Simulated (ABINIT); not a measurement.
# Ca2Si (Fm-3m): a self-consistent loop beyond G0W0, cycle by cycle

Aim: iterate the self-energy on Ca2Si (Fm-3m) and follow the gap from cycle to cycle.

Calculated with ABINIT 10.8.3; LDA and many-body steps on it, plane waves.

### Step 1. Starting point

The structure is cubic, space group Fm-3m (No. 225). The conventional cell has a = 7.170 Å, b = 7.170 Å, c = 7.170 Å, α = 90.00°, β = 90.00°, γ = 90.00°. Ca has 4 Si at 3.10 Å nearest. Nearest to Si lie 8 Ca at 3.10 Å. Farther neighbours are not listed.

The cell and positions are those that the Materials Project relaxed with its own functionals (PBE, PBE+U or r2SCAN), kept fixed.

### Step 2. Empty states on the mesh, 2×2×2 mesh, 79 bands

This step: ABINIT 10.8.3; DFT, LDA, plane waves, norm-conserving pseudopotentials.

The sums over transitions need many empty states on a uniform mesh; this step solves for them.

Input file run.abi:

```
acell 3*1.0 Angstrom
rprim 
  0.000000000000 3.585232820000 3.585232820000
  3.585232820000 0.000000000000 3.585232820000
  3.585232820000 3.585232820000 -0.000000000000
ntypat 2
znucl 20 14
natom 3
typat 1 1 2
xred 
  0.750000000000 0.750000000000 0.750000000000
  0.250000000000 0.250000000000 0.250000000000
  0.000000000000 0.000000000000 0.000000000000
pp_dirpath "pseudos"
pseudos "Ca.upf, Si.upf"
ecut 30
ngkpt 2 2 2
nshiftk 1
shiftk 0 0 0
kptopt 1
chksymbreak 0
iscf -2
irdden 1
istwfk *1
nband 79
nbdbuf 6
tolwfr 1e-09
nstep 60
prtvol 0
indata_prefix "in"
outdata_prefix "out"
tmpdata_prefix "tmp"
```

On the command line:

```sh
> OMP_NUM_THREADS=1 mpirun -n 4 abinit run.abi > log
```

Numbers of over 12 decimals in the logs are rounded to 6 here.

The program printed:

```text
.Version 10.8.3 of ABINIT. v10.8.2 released Aug 2026.

 Symmetries : space group Fm -3 m (#225); Bravais cF (face-center cubic)
[... echo of the input left out ...]
== DATASET  1 ==================================================================
-   mpi_nproc: 4, omp_nthreads: 1 (-1 if OMP is not activated)
-    --> not optimal distribution: autoparal keyword recommended in input file <--

--- !DatasetInfo
iteration_state: {dtset: 1, }
dimensions: {natom: 3, nkpt: 3, mband: 79, nsppol: 1, nspinor: 1, nspden: 1, mpw: 4910, }
cutoff_energies: {ecut:  30.0, pawecutdg:  -1.0, }
[...]
1.08840    1.09514    1.09514    1.09514    1.13280    1.20363    1.20363    1.20363
   1.23336    1.23336    1.23336    1.29885    1.29885    1.29885    1.35709    1.35709
   1.38327    1.38327    1.38327    1.46554    1.55713    1.55714    1.62735
 prteigrs : prtvol=0 or 1, do not print more k-points.

== END DATASET(S) ==============================================================
================================================================================

 -outvars: echo values of variables after computation  --------
            nband          79
             nkpt           3
          spgroup         225
 [... the other variables as echoed above ...]

 Calculation completed.
```

Elapsed: 9.8 s, on 4 MPI ranks of Intel Xeon 6975P-C (Granite Rapids), shared host; peak memory 0.33 GiB; 36 s of CPU time.

This step gave:

- gap: 0.5089 eV
- k of the valence top: 0.5, 0.5, 0
- k of the conduction bottom: 0.5, 0.5, 0
- least direct gap: 0.5089 eV
- k points computed: 3
- lowest point of the top converged band, above the valence top: 34.10 eV

On this mesh the gap is 0.509 eV.

The density comes from a self-consistent run that is not shown.

### Step 3. Screening, 2×2×2 mesh, 73 bands, screening to 106.1 eV

The RPA dielectric matrix is built and inverted for each q.

This step: RPA screening on LDA, plane waves, norm-conserving pseudopotentials.

Changes to run.abi since step 2:

```diff
@@ -21,10 +21,11 @@
 chksymbreak 0
-iscf -2
-irdden 1
 istwfk *1
-nband 79
-nbdbuf 6
-tolwfr 1e-09
-nstep 60
-prtvol 0
+occopt 1
+irdwfk 1
+optdriver 3
+nband 73
+ecuteps 3.9
+inclvkb 2
+awtr 1
+symchi 1
 indata_prefix "in"
```

The program printed:

```text
.Version 10.8.3 of ABINIT. v10.8.2 released Aug 2026.

 Symmetries : space group Fm -3 m (#225); Bravais cF (face-center cubic)
[... echo of the input left out ...]
== DATASET  1 ==================================================================
-   mpi_nproc: 4, omp_nthreads: 1 (-1 if OMP is not activated)

--- !DatasetInfo
iteration_state: {dtset: 1, }
dimensions: {natom: 3, nkpt: 3, mband: 73, nsppol: 1, nspinor: 1, nspden: 1, mpw: 4910, }
cutoff_energies: {ecut:  30.0, pawecutdg:  -1.0, }
electrons: {nelect:   2.40000000E+01, charge:   0.00000000E+00, occopt:   1.00000000E+00, tsmear:   1.00000000E-02, }

 SCREENING: Calculation of the susceptibility and dielectric matrices

 Based on a program developped by R.W. Godby, V. Olevano, G. Onida, and L. Reining.
 Incorporated in ABINIT by V. Olevano, G.-M. Rignanese, and M. Torrent.
.Using double precision arithmetic ; gwpc =  8

[... cell and pseudopotentials left out ...]
--------------------------------------------------------------------------------

 ==== K-mesh for the wavefunctions ====
 Number of points in the irreducible wedge :     3
[... list of points left out ...]
 Together with 48 symmetry operations and time-reversal symmetry
 yields     8 points in the full Brillouin Zone.

 ==== Q-mesh for the screening function ====
 Number of points in the irreducible wedge :     3
[... list of points left out ...]
 Together with 48 symmetry operations and time-reversal symmetry
 yields     8 points in the full Brillouin Zone.

 setmesh: FFT mesh size selected  =    32x   32x   32
          total number of points  =        32768

 vcoul_init : cutoff-mode = AUXILIARY_FUNCTION
 q-points for optical limit:   1
     1)      0.000010    0.000020    0.000030

- screening: taking advantage of time-reversal symmetry
- Maximum band index for partially occupied states nbvw = 12
- Remaining bands to be divided among processors   nbcw = 61
- Number of bands treated by each node ~15

 Number of electrons calculated from density =   24.0000; Expected =   24.0000
 average of density, n =  0.038586
 r_s =    1.8358
 omega_plasma =   18.9484 [eV]

 calculating chi0 at frequencies [eV] :
  1    0.000000E+00    0.000000E+00
  2    0.000000E+00    1.894837E+01

--------------------------------------------------------------------------------
  q-point number  1        q = ( 0.000000, 0.000000, 0.000000) [r.l.u.]
--------------------------------------------------------------------------------
[... chi0 elements left out ...]
 For q-point:  0.000010 0.000020 0.000030
  dielectric constant =  68.4336
  dielectric constant without local fields =  90.5864

  Average fulfillment of the sum rule on Im[epsilon] for q-point    1 :     58.82  [%]
[... wings left out ...]
  q-point number  2        q = ( 0.500000, 0.000000, 0.000000) [r.l.u.]
--------------------------------------------------------------------------------
[... chi0 elements left out ...]
  Average fulfillment of the sum rule on Im[epsilon] for q-point    2 :     65.09  [%]

 [... 1 further q-points ...]
```

Run time: 4.4 s. Hardware: 4 MPI ranks; peak memory 0.49 GiB.

This step gave:

```
ε∞ with local fields, on this mesh, along the program's q direction : 68.43
the same without local fields                                       : 90.59
plasma frequency                                                    : 18.95 eV
plane waves in the screening matrix                                 : 259
```

Local fields lower ε∞ by 24 %. On a Γ-centred mesh this coarse the value itself is usually too large, while a short band sum pulls it down.

### Step 4. G0W0

The self-energy is evaluated for the states that the input lists, and the levels follow from it, in one-shot runs by the linearised quasiparticle equation.

This step: G0W0 on LDA, plane waves, norm-conserving pseudopotentials.

Changes to run.abi since step 3:

```diff
@@ -24,8 +24,17 @@
 irdwfk 1
-optdriver 3
+optdriver 4
 nband 73
+gwcalctyp 0
+ecutsigx 30
+symsigma 1
+nkptgw 2
+kptgw 
+  0.5000000000 0.5000000000 0.0000000000
+  0.0000000000 0.0000000000 0.0000000000
+bdgw 
+  11 14
+  10 15
 ecuteps 3.9
-inclvkb 2
-awtr 1
-symchi 1
+irdscr 1
+ppmodel 1
 indata_prefix "in"
```

The program printed:

```text
.Version 10.8.3 of ABINIT. v10.8.2 released Aug 2026.

 Symmetries : space group Fm -3 m (#225); Bravais cF (face-center cubic)
[... echo of the input left out ...]
== DATASET  1 ==================================================================
-   mpi_nproc: 4, omp_nthreads: 1 (-1 if OMP is not activated)

--- !DatasetInfo
iteration_state: {dtset: 1, }
dimensions: {natom: 3, nkpt: 3, mband: 73, nsppol: 1, nspinor: 1, nspden: 1, mpw: 4910, }
cutoff_energies: {ecut:  30.0, pawecutdg:  -1.0, }
electrons: {nelect:   2.40000000E+01, charge:   0.00000000E+00, occopt:   1.00000000E+00, tsmear:   1.00000000E-02, }

 SIGMA: Calculation of the GW corrections

 Based on a program developped by R.W. Godby, V. Olevano, G. Onida, and L. Reining.
 Incorporated in ABINIT by V. Olevano, G.-M. Rignanese, and M. Torrent.
.Using double precision arithmetic ; gwpc =  8

[... cell and pseudopotentials left out ...]
--------------------------------------------------------------------------------

 ==== K-mesh for the wavefunctions ====
 Number of points in the irreducible wedge :     3
[... list of points left out ...]
 Together with 48 symmetry operations and time-reversal symmetry
 yields     8 points in the full Brillouin Zone.

 ==== Q-mesh for screening function ====
 Number of points in the irreducible wedge :     3
[... list of points left out ...]
 Together with 48 symmetry operations and time-reversal symmetry
 yields     8 points in the full Brillouin Zone.

 vcoul_init : cutoff-mode = AUXILIARY_FUNCTION
 q-points for optical limit:   1
     1)      0.000010    0.000020    0.000030
 setmesh: FFT mesh size selected  =    48x   48x   48
          total number of points  =       110592

 Number of electrons calculated from density =   24.0000; Expected =   24.0000
 average of density, n =  0.038586
 r_s =    1.8358
 omega_plasma =   18.9484 [eV]

 === KS Band Gaps ===
  >>>> For spin  1
   Minimum direct gap =   0.5088 [eV], located at k-point      :   0.5000  0.5000  0.0000
   Fundamental gap    =   0.5088 [eV], Top of valence bands at :   0.5000  0.5000  0.0000
                                       Bottom of conduction at :   0.5000  0.5000  0.0000
 SIGMA fundamental parameters:
 PLASMON POLE MODEL  1
 number of plane-waves for SigmaX                 4909
 number of plane-waves for SigmaC and W            259
 number of plane-waves for wavefunctions          4909
 number of bands                                    73
 number of independent spin polarizations            1
 number of spinorial components                      1
 number of k-points in IBZ                           3
 number of q-points in IBZ                           3
 number of symmetry operations                      48
 number of k-points in BZ                            8
 number of q-points in BZ                            8
 number of frequencies for dSigma/dE                 9
 frequency step for dSigma/dE [eV]                0.25
 number of omega for Sigma on real axis              0
 max omega for Sigma on real axis  [eV]           0.00
 zcut for avoiding poles [eV]                     0.10

 EPSILON^-1 parameters (SCR file):
 dimension of the eps^-1 matrix on file            259
 dimension of the eps^-1 matrix used               259
 number of plane-waves for wavefunctions          4909
 number of bands                                    73
 number of q-points in IBZ                           3
 number of frequencies                               2
 number of real frequencies                          1
 number of imag frequencies                          1

 matrix elements of self-energy operator (all in [eV])

 Perturbative Calculation

--- !SelfEnergy_ee
iteration_state: {dtset: 1, }
kpoint     : [   0.500,    0.500,    0.000, ]
spin       : 1
KS_gap     :    0.509
QP_gap     :    1.096
Delta_QP_KS:    0.588
data: !SigmaeeData |
     Band     E0 <VxcDFT>   SigX SigC(E0)      Z dSigC/dE  Sig(E)    E-E0       E
       11   3.544  -9.945 -11.419   1.408   0.750  -0.333  -9.995  -0.050   3.494
       12   3.544  -9.945 -11.419   1.408   0.750  -0.333  -9.995  -0.050   3.494
       13   4.053  -8.148  -3.922  -3.531   0.774  -0.292  -7.610   0.537   4.591
       14   5.109 -10.552  -5.178  -3.981   0.763  -0.310  -9.489   1.063   6.172

--- !SelfEnergy_ee
iteration_state: {dtset: 1, }
kpoint     : [   0.000,    0.000,    0.000, ]
spin       : 1
KS_gap     :    2.037
QP_gap     :    2.148
Delta_QP_KS:    0.112
data: !SigmaeeData |
     Band     E0 <VxcDFT>   SigX SigC(E0)      Z dSigC/dE  Sig(E)    E-E0       E
       10   3.150 -10.302 -11.207   1.220   0.749  -0.335 -10.066   0.236   3.386
       11   3.150 -10.302 -11.207   1.220   0.749  -0.335 -10.066   0.236   3.386
       12   3.150 -10.302 -11.207   1.220   0.749  -0.335 -10.066   0.236   3.386
       13   5.187  -8.012  -3.754  -3.806   0.769  -0.301  -7.665   0.347   5.534
       14   5.307 -11.657  -5.687  -4.182   0.758  -0.319 -10.302   1.355   6.663
       15   5.307 -11.657  -5.687  -4.182   0.758  -0.319 -10.302   1.355   6.663

== END DATASET(S) ==============================================================
================================================================================

 -outvars: echo values of variables after computation  --------
           etotal      0.0000000000E+00
            nband          73
             nkpt           3
          spgroup         225
 [... the other variables as echoed above ...]

 Calculation completed.
```

The job ended after 4.6 s (4 MPI ranks; peak memory 0.65 GiB).

This step gave:

| Quantity | Value |
| --- | --- |
| G0W0 gap on the points computed | 1.097 eV |
| starting gap on the mesh | 0.5089 eV |
| k of the valence top | 0.5, 0.5, 0 |
| k of the conduction bottom | 0.5, 0.5, 0 |
| Z at the valence top | 0.75 |
| Z at the conduction bottom | 0.774 |
| least direct G0W0 gap on the computed points | 1.097 eV |

The gap on the mesh goes from 0.51 eV to 1.10 eV, a correction of +0.59 eV.

(Part 1 of 2 ends here.)

[Paths, hosts, dates, memory and timing lines, banners, echoed tables and standing remarks are left out of the program output.]

[Logs are printed without paths, hosts, clocks, repeated set-up lines and the standing remarks that a program may print on its own settings, such as how far it seeks lower states.]

[Runs of the session that timed out or met a known fault of the program may be left out.]

[Hosts, paths, dates, database ids (printed as entryN), source tags and the programs' standing remarks are cut or masked in the printed files.]

[G0W0 gaps are taken among the corrected bands and points alone; a level outside them can change the order at an edge.]

[Where the unnamed code stands beside ABINIT at settings called matched, ABINIT's density can come from a denser mesh and the files from another edition; pairs whose starting gaps differed by over 0.03 eV were left out, so agreement reads better than it is.]
